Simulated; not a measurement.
# Calculated records

```cif
data_hgbr2
_symmetry_space_group_name_H-M 'P 1'
_symmetry_Int_Tables_number 1
_cell_length_a 7.1838
_cell_length_b 7.1838
_cell_length_c 18.1686
_cell_angle_alpha 90.000
_cell_angle_beta 90.000
_cell_angle_gamma 120.000
_cell_volume 812.02
loop_
_atom_site_label
_atom_site_type_symbol
_atom_site_fract_x
_atom_site_fract_y
_atom_site_fract_z
_atom_site_occupancy
Br1 Br 0.99956 0.66596 0.58493 1
Br2 Br 0.66640 0.00044 0.58493 1
Br3 Br 0.33404 0.33360 0.58493 1
Hg4 Hg 0.66667 0.33333 0.49971 1
Hg5 Hg 0.33333 0.66667 0.50005 1
Hg6 Hg 0.00000 0.00000 0.50020 1
Br7 Br 0.00052 0.33313 0.41505 1
Br8 Br 0.66687 0.66740 0.41505 1
Br9 Br 0.33260 0.99948 0.41505 1
_calc_subject 'Bands by layer and vacuum level of monolayer HgBr2'
_calc_method 'DFT, r2SCAN, plane-wave PAW, default files, scalar-relativistic'
_calc_program 'unnamed code'
_calc_settings_of_one_run 'cutoff 500 eV, 3×3×1 k-mesh, Fermi-Dirac occupations, smearing width 0.02 eV, photon energies (21.2, 40.8, 1486.7, 2150, 8047.8) eV, gaussian fwhm 0.6 eV, lorentzian fwhm at zero 0.2 eV, lorentzian slope 0.05 eV per eV, sample temperature 20 K, light linear, analyser angle 54.7 deg from the beam (unpolarised) or the polarisation (linear), emission gaussian fwhm 0.8 eV, DOS method Gaussian, spectral half width 0.05 eV, supercell matrix ([1, 0, 0], [0, 1, 0], [0, 0, 1]), paw'
_calc_cost '3 runs, 4.4 min in all on 4 threads of Arm Neoverse V2, shared host (the runs of this entry)'
_calc_notes 'The program’s warnings: gradients without spin orbit and xc potential rough in thin density. Spin–orbit coupling is left out, which matters for the heavy atoms here. The affinity uses the Kohn–Sham gap, which is too small, so the true affinity is lower and the true ionisation potential usually higher.'
_calc_ionisation_potential '7.38 eV'
_calc_electron_affinity_kohn_sham '4.91 eV'
```

[Logs are printed without paths, hosts, clocks, repeated set-up lines and the standing remarks that a program may print on its own settings, such as how far it seeks lower states.]

[Hosts, paths, dates, database ids (printed as entryN), source tags and the programs' standing remarks are cut or masked in the printed files.]

[Maps of the electrostatic potential energy from the program leave out the sawtooth potential of an applied field or a dipole correction, so their vacuum need not be flat; work functions include it.]
